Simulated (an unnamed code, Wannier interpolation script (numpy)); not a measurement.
# Strain and the Hall conductivities of ZrTi, part 2 of 2

Aim: follow the Hall conductivities of ZrTi as the cell is strained.

unnamed code; PBE, plane waves, spinors with spin–orbit coupling; Wannier interpolation.

So far, spin Hall conductivity: step 4 (sums over the zone) -176.

**7. Sums over the zone**

Level of this step: Wannier interpolation of PBE plane-wave DFT on spinors with spin-orbit coupling, PAW potentials; rigid bands, intrinsic parts (Wannier interpolation script (numpy)).

The script again builds its own model from the overlaps and sums it.

File berry.in:

```
seed = w
model = projections
fermi_energy = 13.48197
temperature = 300
threads = 4
electrons = 8
meshes = 25 25 15  50 50 30  75 75 45
reduce_mesh = true
outer_window = 7.53 45.89
frozen_window = 7.53 16.48
subspace_iterations = 15
spread_steps = 150
start = atomic
broadening = 0.1
plane = -0.5 -0.0 -0.5  1 0 0  0 0 1
plane_points = 61
node_window = 0.2
node_mesh = 14
bands_file = bands.tsv
path = 0 0 0  0.5 2e-10 0  0.33333333 0.33333333 0  0 0 0  0 0 0.5  0.5 2e-10 0.5
check_window = 1.5
```

Started as:

```console
> python berry.py berry.in
```

Numbers of over 12 decimals in the logs are rounded to 6 here.

What it wrote:

```text
Wannier interpolation of Berry-phase quantities

 bands 84, functions 36, k-points 75 (5 5 3), neighbours 8
 states in the outer window: 64 to 66; frozen: 14 to 20
 subspace: Omega_I = 36.7628 A^2 after 15 iterations; least singular value of the projections 5.11e-02; spread descent 150 steps; share on the trial orbitals 0.9883
 total spread 47.5818 A^2
   n      centre (A)                     spread (A^2)
   1   -0.5570    0.3546    0.5494     1.5758
   2    0.5563    0.3595    0.5502     1.5781
   3   -0.5469    0.3460   -0.5518     1.5738
   4    0.5446    0.3460   -0.5539     1.5749
   5    0.5392    0.3484    0.5732     1.5697
   6   -0.5420    0.3453    0.5710     1.5693
[...]
sums are averaged over 24 operations of the point group (12 with time reversal)
 Fermi level of the model for 8 electrons at 300 K: 13.4692 eV (-13 meV from the typed one)

 bands on the path within 1.5 eV of the Fermi level: miss against the run's own, r.m.s. 12.0 meV, largest 76 meV (1548 levels)
 model ready after 16 s

 anomalous Hall conductivity at the Fermi level (S/cm)
   mesh            T = 0: yz          zx          xy    |  T: yz          zx          xy       seconds   points summed
   25   25   15          0.0         0.0         0.0  |         0.0         0.0         0.0       4.4      9375
   50   50   30          0.0         0.0         0.0  |         0.0         0.0         0.0       3.0      6300
   75   75   45          0.0         0.0         0.0  |         0.0         0.0         0.0       7.4     16200
 mesh 25 25 15: spin Hall z:xy x:yz y:zx     -80.3     -86.0      16.8; orbital    2434.8    5005.3    4442.9; Nernst   0.000   0.000   0.000
 mesh 50 50 30: spin Hall z:xy x:yz y:zx     -89.7    -108.4      15.9; orbital    2446.5    4985.7    4446.4; Nernst   0.000   0.000   0.000
 mesh 75 75 45: spin Hall z:xy x:yz y:zx     -89.5    -109.1      19.0; orbital    2445.9    4984.6    4447.1; Nernst   0.000   0.000   0.000
 largest part removed by the averaging on the shifted mesh 25 25 15 (noise of model and mesh): ahc 12, shc 18, ohc 36

 at the Fermi level, T = 300 K: states below 8.000, density of states 1.973 /eV a cell
[...]
plasma energies xx yy zz (eV):    3.345    3.345    3.366
[...]
spin Hall conductivity ((hbar/e) S/cm); rows current, columns field
   x         0.0        0.0        0.0
             0.0        0.0     -109.1
             0.0      -19.0        0.0
   y         0.0        0.0      109.1
             0.0        0.0        0.0
            19.0        0.0        0.0
   z         0.0      -89.5        0.0
            89.5        0.0        0.0
             0.0        0.0        0.0
 orbital (atom-centred) Hall conductivity ((hbar/e) S/cm); rows current, columns field
   x         0.0        0.0        0.0
             0.0        0.0     4984.6
             0.0    -4447.1        0.0
   y         0.0        0.0    -4984.6
             0.0        0.0        0.0
          4447.1        0.0        0.0
   z         0.0     2445.9        0.0
         -2445.9        0.0        0.0
             0.0        0.0        0.0
[...]
curvature map on 61 x 61 points: largest |Omega| x y z (A^2)      235.8       60.8       15.6

 touching points of neighbouring bands within 0.2 eV: 40 found (4 s; the search isn't exhaustive)
    k (fractional)              lower band  E-EF (eV)  Chern number
  -0.1066  -0.0732  -0.0176        7       0.015 line or unresolved
   0.0000   0.0000   0.3333        7       0.140 line or unresolved
  -0.2000   0.2000   0.0000        7      -0.178 line or unresolved
   0.0556  -0.0759  -0.3623        7       0.075 line or unresolved
   0.1908  -0.1230   0.1102        7      -0.013 line or unresolved
   0.4381  -0.2774   0.4988        9      -0.002 line or unresolved
  -0.3000   0.1691  -0.4898        9       0.120 line or unresolved
   0.0178  -0.1790  -0.0428        7      -0.043 line or unresolved
  -0.0258   0.0206  -0.3355        7       0.137 line or unresolved
   0.1295  -0.1777  -0.0037        7       0.004 line or unresolved
   0.2036  -0.2030   0.3219        7      -0.034 line or unresolved
  -0.1253   0.1664   0.0987        7       0.071 line or unresolved
   0.1423  -0.2761   0.4472        9       0.074 line or unresolved
   0.1806  -0.0033   0.0136        7      -0.078 line or unresolved
   0.1048   0.0947  -0.3373        7       0.102 line or unresolved
   0.1407  -0.0046  -0.0047        5      -0.110 line or unresolved
   0.4189  -0.2680   0.3041        9       0.127 line or unresolved
  -0.2008   0.2011  -0.3171        7      -0.019 line or unresolved
  -0.1645  -0.1848  -0.4907        9       0.059 line or unresolved
   0.0001  -0.2022   0.3208        7      -0.029 line or unresolved
  -0.2021  -0.0001   0.3199        7      -0.028 line or unresolved
   0.1536   0.1427  -0.4733        9       0.075 line or unresolved
  -0.2002   0.0003  -0.3165        7      -0.016 line or unresolved
   0.0011  -0.2022  -0.3186        7      -0.024 line or unresolved
   0.1315   0.2578  -0.2623        9       0.181 line or unresolved
   0.2099  -0.1101   0.3488        9       0.143 line or unresolved
   0.2090  -0.2096  -0.3348        7      -0.076 line or unresolved
   0.2016  -0.0005  -0.3180        7      -0.023 line or unresolved
   0.4194  -0.2581  -0.3008        9       0.121 line or unresolved
  -0.1206  -0.1140  -0.3782        9       0.093 line or unresolved
  -0.1440   0.2966   0.4737        9       0.076 line or unresolved
   0.1955  -0.0962  -0.3291        9       0.167 line or unresolved
  -0.1176   0.2338  -0.3796        9       0.093 line or unresolved
   0.1085  -0.2115  -0.3408        9       0.122 line or unresolved
  -0.2589   0.4024   0.2765        9       0.169 line or unresolved
   0.3142   0.3253   0.2203       11       0.138 line or unresolved
  -0.3029  -0.3888  -0.2295       11       0.155 line or unresolved
  -0.3245  -0.3567   0.2527       10       0.086       +1
   0.3205   0.3426  -0.2400       10       0.101 line or unresolved
  -0.3152  -0.3559  -0.2534       10       0.086       -1

 done after 38 s
```

Run time: 39 s. Hardware: 4 threads of AMD EPYC 9R14 (Zen 4), shared host; peak memory 0.42 GiB; 88 s of CPU time.

The model follows the run's bands within 1.5 eV of the Fermi energy to 12 meV r.m.s. and 76 meV at worst, inside the 50 and 400 meV that were set as limits.

On the meshes from coarse to fine the spin Hall component z:xy at 300 K reads -80, -90 and -90 (hbar/e) S/cm. The last step changes it by under 1 %.

**8. The state with spin–orbit coupling, the unnamed code**

The cell is changed (axial strain +0.080, counted from the unstrained cell), and the chain is run anew.

The cell differs from the one that the last finished run ended in (a 3.049 → 2.992 Å, b 3.049 → 2.992 Å, c 5.117 → 5.314 Å).

File input.yaml:

```yaml
crystal:
  lattice:
    - [2.99163105, 0.0, 0.0]
    - [-1.49581553, 2.59082849, 0.0]
    - [0.0, 0.0, 5.31410436]
  atoms:
    - { symbol: Zr, position: [0.0, 0.0, 0.0] }
    - { symbol: Ti, position: [0.33333333, 0.66666667, 0.5] }
kpoints:
  mp_grid: { grid: [8, 8, 4] }
  band_path:
    path:
      - [0.0, 0.0, 0.0]
      - [0.4999999996, -6.0e-10, 0.0]
      - [0.3333333331, 0.3333333329, 0.0]
      - [0.0, 0.0, 0.0]
      - [0.0, 0.0, 0.5]
      - [0.4999999996, -6.0e-10, 0.5]
    npoints: 15
scf:
  occupations: { method: fermi_dirac, width: 0.05 }
  n_extra_bands: 30
  max_iter: 120
hamiltonian:
  xc: pbe
magnetization:
  noncollinear: true
  spin_orbit: true
output:
  write_bands: true
  eigenvalues: true
checkpoint:
  write: ck
```

Started as:

```console
> dft run input.yaml --threads 4 --pin off --max-ram 9216MiB --backend cpu --events-out ev --progress --plain --runs-dir out
```

What it wrote:

```text
[...]
Crystal: 2 atoms, lattice volume = 41.189 Å³
Basis set: ecut = 420 eV, 785 PW (Γ)
Bands: 54, of which v1, the nominal top of the filled ones, is band 24 counted from 1 (23 counted from 0)
Symmetry: 12 space group operations + 12 with time reversal
[...]
k-points: 30 of 256 (time reversal used)
Projection manifold: j_resolved (fully-relativistic pseudo-atomic orbitals)
[...]
k-point 0: bands = [... 20 lower, 13.6156, 13.6156, 13.6460, 13.6460, 14.3012, 14.3012, 14.3445, 14.3445, ... 26 higher]
  k-point 1: bands = [... 20 lower, 13.1520, 13.1520, 13.4599, 13.4599, 14.2757, 14.2759, 14.3158, 14.3158, ... 26 higher]
  k-point 2: bands = [... 20 lower, 12.8560, 12.8560, 13.2591, 13.2591, 14.2782, 14.2782, 14.3121, 14.3121, ... 26 higher]
  k-point 29: bands = [... 20 lower, 12.6820, 12.6932, 12.9532, 12.9632, 13.2399, 13.2465, 13.5701, 13.6104, ... 26 higher]
[key lines of the parts left out:]
SCF converged after 9 iterations
Magnetization: |M| = 0.0000 μB,  M = (+0.0000, +0.0000, +0.0000) μB
Free energy (F): -6684.183135 eV
Fermi energy:    13.428305 eV
```

Wall time 5.1 s (4 threads); peak memory 0.72 GiB.

This step gave:

```yaml
fermi_energy: 13.43 eV
```

The run, held to time reversal, converged; its Fermi energy lies at 13.43 eV on this program's zero.

**9. Overlaps and projections**

The Wannier step is made anew for this run.

Trial orbitals: Zr 5s, Zr 5p, Zr 4d, Ti 4s, Ti 4p and Ti 3d (36 spinor functions). The windows are counted from the Fermi energy of the run before: outer to 33.1 eV above it, frozen to 3.0 eV.

input.yaml, the sections that differ from step 8:

```yaml
kpoints:
  mp_grid: { grid: [8, 8, 4] }
checkpoint:
  read: ck
output:
  wannier:
    kmesh: [5, 5, 3]
    projections:
      - { species: Zr, l: s, shell: 5 }
      - { species: Zr, l: p, shell: 5 }
      - { species: Zr, l: d, shell: 4 }
      - { species: Ti, l: s, shell: 4 }
      - { species: Ti, l: p, shell: 4 }
      - { species: Ti, l: d, shell: 3 }
    seedname: w
    disentanglement: { window: [7.54, 46.54], frozen_window: [7.54, 16.43] }
# crystal, scf, hamiltonian, magnetization: as in step 8
```

What it wrote:

```text
[...]
Crystal: 2 atoms, lattice volume = 41.189 Å³
Basis set: ecut = 420 eV, 785 PW (Γ)
Bands: 54, of which v1, the nominal top of the filled ones, is band 24 counted from 1 (23 counted from 0)
Symmetry: 12 space group operations + 12 with time reversal
[...]
k-points: 30 of 256 (time reversal used)
Projection manifold: j_resolved (fully-relativistic pseudo-atomic orbitals)
[...]
k-point 0: bands = [... 20 lower, 13.6156, 13.6156, 13.6460, 13.6460, 14.3012, 14.3012, 14.3444, 14.3444, ... 26 higher]
  k-point 1: bands = [... 20 lower, 13.1520, 13.1520, 13.4599, 13.4599, 14.2757, 14.2759, 14.3157, 14.3157, ... 26 higher]
  k-point 2: bands = [... 20 lower, 12.8560, 12.8560, 13.2591, 13.2591, 14.2781, 14.2781, 14.3121, 14.3121, ... 26 higher]
  k-point 29: bands = [... 20 lower, 12.6820, 12.6932, 12.9532, 12.9632, 13.2399, 13.2465, 13.5701, 13.6104, ... 26 higher]
[key lines of the parts left out:]
SCF converged after 3 iterations
Magnetization: |M| = 0.0000 μB,  M = (+0.0000, +0.0000, +0.0000) μB
Free energy (F): -6684.183135 eV
Fermi energy:    13.428288 eV
```

It took 7.6 s on 4 threads; peak memory 0.77 GiB; 22 s of CPU time.

The run wrote the overlaps, projections and energies for the next step.

**10. Berry-phase sums**

The script again builds its own model from the overlaps and sums it.

File berry.in:

```
seed = w
model = projections
fermi_energy = 13.42830
temperature = 300
threads = 4
electrons = 8
meshes = 25 25 15  50 50 30  75 75 45
reduce_mesh = true
outer_window = 7.54 45.58
frozen_window = 7.54 16.43
subspace_iterations = 15
spread_steps = 150
start = atomic
broadening = 0.2
plane = -0.0 -0.5 -0.5  0 1 0  0 0 1
plane_points = 61
node_window = 0.2
node_mesh = 14
bands_file = bands.tsv
path = 0 0 0  0.5 -6e-10 0  0.33333333 0.33333333 0  0 0 0  0 0 0.5  0.5 -6e-10 0.5
check_window = 1.5
```

Started as:

```console
> python berry.py berry.in
```

What it wrote:

```text
Wannier interpolation of Berry-phase quantities

 bands 84, functions 36, k-points 75 (5 5 3), neighbours 8
 states in the outer window: 60 to 66; frozen: 14 to 20
 subspace: Omega_I = 36.8087 A^2 after 15 iterations; least singular value of the projections 4.55e-02; spread descent 150 steps; share on the trial orbitals 0.9881
 total spread 47.6588 A^2
   n      centre (A)                     spread (A^2)
   1    0.5552    0.3448   -0.5805     1.5998
   2    0.5551    0.3454   -0.5804     1.6005
   3    0.5452    0.3726    0.5768     1.6049
   4    0.5454    0.3721    0.5768     1.6050
   5   -0.5668    0.3300   -0.5861     1.5978
   6   -0.5668    0.3302   -0.5855     1.5983
[...]
sums are averaged over 24 operations of the point group (12 with time reversal)
 Fermi level of the model for 8 electrons at 300 K: 13.4200 eV (-8 meV from the typed one)

 bands on the path within 1.5 eV of the Fermi level: miss against the run's own, r.m.s. 13.7 meV, largest 80 meV (1506 levels)
 model ready after 15 s

 anomalous Hall conductivity at the Fermi level (S/cm)
   mesh            T = 0: yz          zx          xy    |  T: yz          zx          xy       seconds   points summed
   25   25   15          0.0         0.0         0.0  |         0.0         0.0         0.0       4.4      9375
   50   50   30          0.0         0.0         0.0  |         0.0         0.0         0.0       2.9      6300
   75   75   45          0.0         0.0         0.0  |         0.0         0.0         0.0       7.3     16200
 mesh 25 25 15: spin Hall z:xy x:yz y:zx     -57.9     -42.2      23.4; orbital    1996.6    4795.4    4801.5; Nernst   0.000   0.000   0.000
 mesh 50 50 30: spin Hall z:xy x:yz y:zx     -51.3     -51.9      14.9; orbital    2031.9    4779.8    4781.4; Nernst   0.000   0.000   0.000
 mesh 75 75 45: spin Hall z:xy x:yz y:zx     -52.7     -52.3      19.7; orbital    2044.0    4778.9    4776.5; Nernst   0.000   0.000   0.000
 largest part removed by the averaging on the shifted mesh 25 25 15 (noise of model and mesh): ahc 24, shc 17, ohc 73

 at the Fermi level, T = 300 K: states below 8.000, density of states 2.041 /eV a cell
[...]
plasma energies xx yy zz (eV):    2.844    2.844    3.072
[...]
spin Hall conductivity ((hbar/e) S/cm); rows current, columns field
   x         0.0        0.0        0.0
             0.0        0.0      -52.3
             0.0      -19.7        0.0
   y         0.0        0.0       52.3
             0.0        0.0        0.0
            19.7        0.0        0.0
   z         0.0      -52.7        0.0
            52.7        0.0        0.0
             0.0        0.0        0.0
 orbital (atom-centred) Hall conductivity ((hbar/e) S/cm); rows current, columns field
   x         0.0        0.0        0.0
             0.0        0.0     4778.9
             0.0    -4776.5        0.0
   y         0.0        0.0    -4778.9
             0.0        0.0        0.0
          4776.5        0.0        0.0
   z         0.0     2044.0        0.0
         -2044.0        0.0        0.0
             0.0        0.0        0.0
[...]
curvature map on 61 x 61 points: largest |Omega| x y z (A^2)      197.7       15.7        7.0

 touching points of neighbouring bands within 0.2 eV: 40 found (4 s; the search isn't exhaustive)
    k (fractional)              lower band  E-EF (eV)  Chern number
   0.0000   0.0000   0.3333        7      -0.055 line or unresolved
   0.0000   0.0000  -0.3333        7      -0.055 line or unresolved
   0.0000  -0.2000   0.0000        7      -0.083 line or unresolved
   0.0051   0.0888  -0.1135        7       0.179 line or unresolved
   0.0000   0.0000   0.0000        5       0.196 line or unresolved
  -0.0792   0.0908   0.2759        7       0.038 line or unresolved
   0.1315  -0.1145  -0.2209        7       0.132 line or unresolved
  -0.0093  -0.0995  -0.1533        7       0.173 line or unresolved
  -0.1363  -0.0292  -0.0038        7       0.073 line or unresolved
  -0.2000   0.0000   0.0000        7      -0.083 line or unresolved
   0.2029  -0.0866  -0.0002        7      -0.033 line or unresolved
   0.0138  -0.0221  -0.2243        7       0.086 line or unresolved
  -0.1647  -0.0190   0.2257        7       0.065 line or unresolved
  -0.0019  -0.2015   0.2272        7      -0.001 line or unresolved
  -0.0244   0.1089  -0.0377        7       0.194 line or unresolved
   0.1696  -0.0936   0.2152        7       0.127 line or unresolved
   0.1144  -0.3519  -0.4977        9       0.145 line or unresolved
   0.2759  -0.2649  -0.0036        7      -0.126 line or unresolved
  -0.1879   0.0701  -0.2279        7       0.097 line or unresolved
   0.1978   0.0053   0.2270        7       0.006 line or unresolved
  -0.1231  -0.1300   0.3844        9       0.001 line or unresolved
  -0.2000   0.2000   0.0000        7      -0.083 line or unresolved
   0.1876  -0.1829   0.2289        7       0.046 line or unresolved
  -0.4000   0.4000   0.0000        7      -0.187 line or unresolved
  -0.1119  -0.2410  -0.4965        9       0.153 line or unresolved
  -0.1981   0.1999   0.2248        7       0.010 line or unresolved
   0.3872   0.2030   0.5000        9      -0.060 line or unresolved
  -0.2006  -0.3952  -0.5000        9      -0.049 line or unresolved
   0.3650   0.4252  -0.4999        9      -0.086 line or unresolved
  -0.3824  -0.2092   0.4999        9      -0.093 line or unresolved
   0.3348   0.2164  -0.4998        9      -0.109 line or unresolved
  -0.3995  -0.3956  -0.4999        9      -0.074 line or unresolved
  -0.3019  -0.4417   0.4991        9      -0.172 line or unresolved
   0.3507  -0.1889   0.4865        9       0.058 line or unresolved
   0.2682  -0.1311  -0.4147        9       0.024 line or unresolved
   0.2627   0.2657  -0.3817        9      -0.185 line or unresolved
  -0.2390   0.1161  -0.3433        9       0.029 line or unresolved
  -0.3293  -0.3554  -0.2024       10       0.157 line or unresolved
  -0.3394  -0.3427   0.2089       10       0.147 line or unresolved
   0.3258   0.3522   0.2080       10       0.148 line or unresolved

 done after 37 s
```

The job ended after 38 s (4 threads; peak memory 0.41 GiB).

The model follows the run's bands within 1.5 eV of the Fermi energy to 14 meV r.m.s. and 80 meV at worst, inside the 50 and 400 meV that were set as limits.

On the meshes from coarse to fine the spin Hall component z:xy at 300 K reads -58, -51 and -53 (hbar/e) S/cm. The last step changes it by about 3 %.

**11. Side by side**

| run | spin Hall conductivity ((hbar/e) S/cm) | miss along the path near the Fermi energy, r.m.s. (eV) | core-minutes |
| --- | --- | --- | --- |
| unstrained | -176 | 0.0363 | 3.4 |
| axial strain +0.040 | -90 | 0.0120 | 3.4 |
| axial strain +0.080 | -53 | 0.0137 | 3.4 |

The runs together, line x:yz. Spin Hall conductivity, x:yz against shift of the Fermi energy, zero at the neutral filling; values in (hbar/e) S/cm:

| shift of the Fermi energy (eV) | unstrained | axial strain +0.040 | axial strain +0.080 |
| --- | --- | --- | --- |
| -1.50 | 198 | 116 | 74.8 |
| -1.40 | 182 | 157 | 142 |
| -1.35 | 170 | 171 | 169 |
| -1.25 | 109 | 137 | 202 |
| -1.20 | 78.5 | 102 | 176 |
| -1.10 | 105 | 65.5 | 150 |
| -1.00 | 114 | 74.1 | 150 |
| -0.95 | 117 | 124 | 130 |
| -0.85 | 126 | 140 | 69.4 |
| -0.75 | 78.7 | 90.4 | 120 |
| -0.70 | 60.4 | 38.4 | 118 |
| -0.60 | -25.4 | -38.6 | 58.1 |
| -0.55 | -10.4 | -1.6 | 59 |
| -0.45 | 16.6 | 41.1 | 116 |
| -0.35 | 44.3 | 30.8 | 87.8 |
| -0.30 | 2.8 | -0.1 | 57 |
| -0.20 | 5.2 | -35 | 5 |
| -0.10 | 17.4 | -66.1 | -11.8 |
| -0.05 | 18.5 | -86.6 | -26.3 |
| 0.00 | 13.4 | -109 | -52.3 |
| 0.05 | 6.3 | -137 | -95.2 |
| 0.10 | -33.5 | -154 | -137 |
| 0.20 | -228 | -172 | -110 |
| 0.30 | -379 | -282 | -21.4 |
| 0.35 | -416 | -314 | -19.6 |
| 0.45 | -463 | -290 | -42.3 |
| 0.55 | -502 | -318 | -134 |
| 0.60 | -586 | -313 | -163 |
| 0.70 | -905 | -346 | -328 |
| 0.75 | -901 | -496 | -392 |
| 0.85 | -632 | -789 | -641 |
| 0.95 | -272 | -434 | -615 |
| 1.00 | -229 | -327 | -500 |
| 1.10 | -255 | -272 | -426 |
| 1.20 | -308 | -372 | -459 |
| 1.25 | -270 | -440 | -431 |
| 1.35 | -324 | -483 | -392 |
| 1.40 | -340 | -429 | -340 |
| 1.50 | -165 | -245 | -314 |

The three components z:xy, x:yz and y:zx, in (ħ/e) S/cm:

| run | z:xy | x:yz | y:zx |
| --- | --- | --- | --- |
| unstrained | -176 | 13 | 40 |
| axial strain +0.040 | -90 | -109 | 19 |
| axial strain +0.080 | -53 | -52 | 20 |

**12. What came out**

* spin Hall conductivity z:xy, unstrained: -176 (hbar/e) S/cm
* spin Hall conductivity z:xy, axial strain +0.040: -90 (hbar/e) S/cm
* spin Hall conductivity z:xy, axial strain +0.080: -53 (hbar/e) S/cm

What this shows: The component that moves most, z:xy, spans -176 to -53 (ħ/e) S/cm over the 3 runs whose values stand. Atoms moved with the cell and were not relaxed. Axial strain changes the main axis by the stated share at fixed volume. Only the intrinsic part is computed; wherever there are carriers, scattering adds side-jump and skew parts of either sign. The cell comes from a database of computed structures and need not be a phase that has been made.

[Logs and program files are shortened in this print: banners, set-up blocks, solver, clock and traceback lines can be left out without a mark of their own.]

[Logs are printed without paths, hosts, clocks, repeated set-up lines and the standing remarks that a program may print on its own settings, such as how far it seeks lower states.]

[Hosts, paths, dates, database ids (printed as entryN), source tags and the programs' standing remarks are cut or masked in the printed files.]

[Where a cell is said to come from a database of computed structures, the database is the Materials Project.]

[Lattice constants of own cells that a recipe calls measured were typed without a cited source.]
